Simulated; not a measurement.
## BN (F-43m): stress along the axis against strain, fitted and tested on a withheld row

System: BN (F-43m), 1 B and 1 N in the cell. From the study “BN (F-43m) under uniaxial strain along [001]”.

Method: DFT LDA, scalar-relativistic, plane waves, PAW; PAW set soft_1. Settings shared by all rows: cutoff 420 eV. The PAW files were made for PBE; the program adapts parts of them to the functional of the run, but their partial waves stay those of PBE, an approximation that was not tested in this session. Only the zone centre was solved, so an instability at another wavevector cannot show here.

Stress is positive in compression; energies are extrapolated to zero smearing, and E0 is that at rest; the edges not held and the atoms are relaxed in each cell.

Results; the value marked ? is withheld:

```
strain (%)  stress along the axis (GPa)
        -4                        29.69
        -3                        22.36
        -2                        14.96
        -1                         7.50
         0                            ?
         1                        -7.53
         2                       -15.07
         3                       -22.59
         4                       -30.08
```

What stress along the axis should the row at strain = 0 % hold? Fit a suitable law to the other rows.

**Law.** Hooke's law makes the stress proportional to the strain at first, and higher-order elasticity bends the line, so a cubic is fitted; stress is positive in compression. In symbols, σ = c0 + c1 x + c2 x² + c3 x³, x in %, with stress along the axis in GPa.

**Fit.** Least squares on 8 rows gives c0 = -0.0054651, c1 = -7.5187, c2 = -0.011938 and c3 = 0.0029714.

```
strain (%)  computed      fit  computed − fit
        -4     29.69   29.688           0.002
        -3     22.36   22.363          -0.003
        -2     14.96   14.960           0.000
        -1      7.50    7.498           0.002
         1     -7.53   -7.533           0.003
         2    -15.07  -15.067          -0.003
         3    -22.59  -22.589          -0.001
         4    -30.08  -30.081           0.001
```

The slope at zero strain gives a Young’s modulus of −100 c1 = 752 GPa along [001].

**Prediction.** At strain = 0 % the law predicts -0.005 GPa. The computed value is -0.01 GPa, within one unit of its last digit of the prediction. The row lies between fitted rows, so this is an interpolation. The miss is of the size of the rounding of the printed values.

Measured cost of this study's runs, whether or not they are used above (LDA, BN, 2 atoms, cutoff 420 eV), all on 4 threads of Arm Neoverse V1, shared host:

| run | k-mesh | runs | wall time |
| --- | --- | --- | --- |
| cell relaxation | 10×10×10 | 1 | 1.3 s |
| cell relaxation | 12×12×12 | 10 | 0.9 to 4.4 s each |
| DFPT phonons | 12×12×12 | 9 | 4 to 17 s each |

[Logs are printed without paths, hosts, clocks, repeated set-up lines and the standing remarks that a program may print on its own settings, such as how far it seeks lower states.]

[Hosts, paths, dates, database ids (printed as entryN), source tags and the programs' standing remarks are cut or masked in the printed files.]
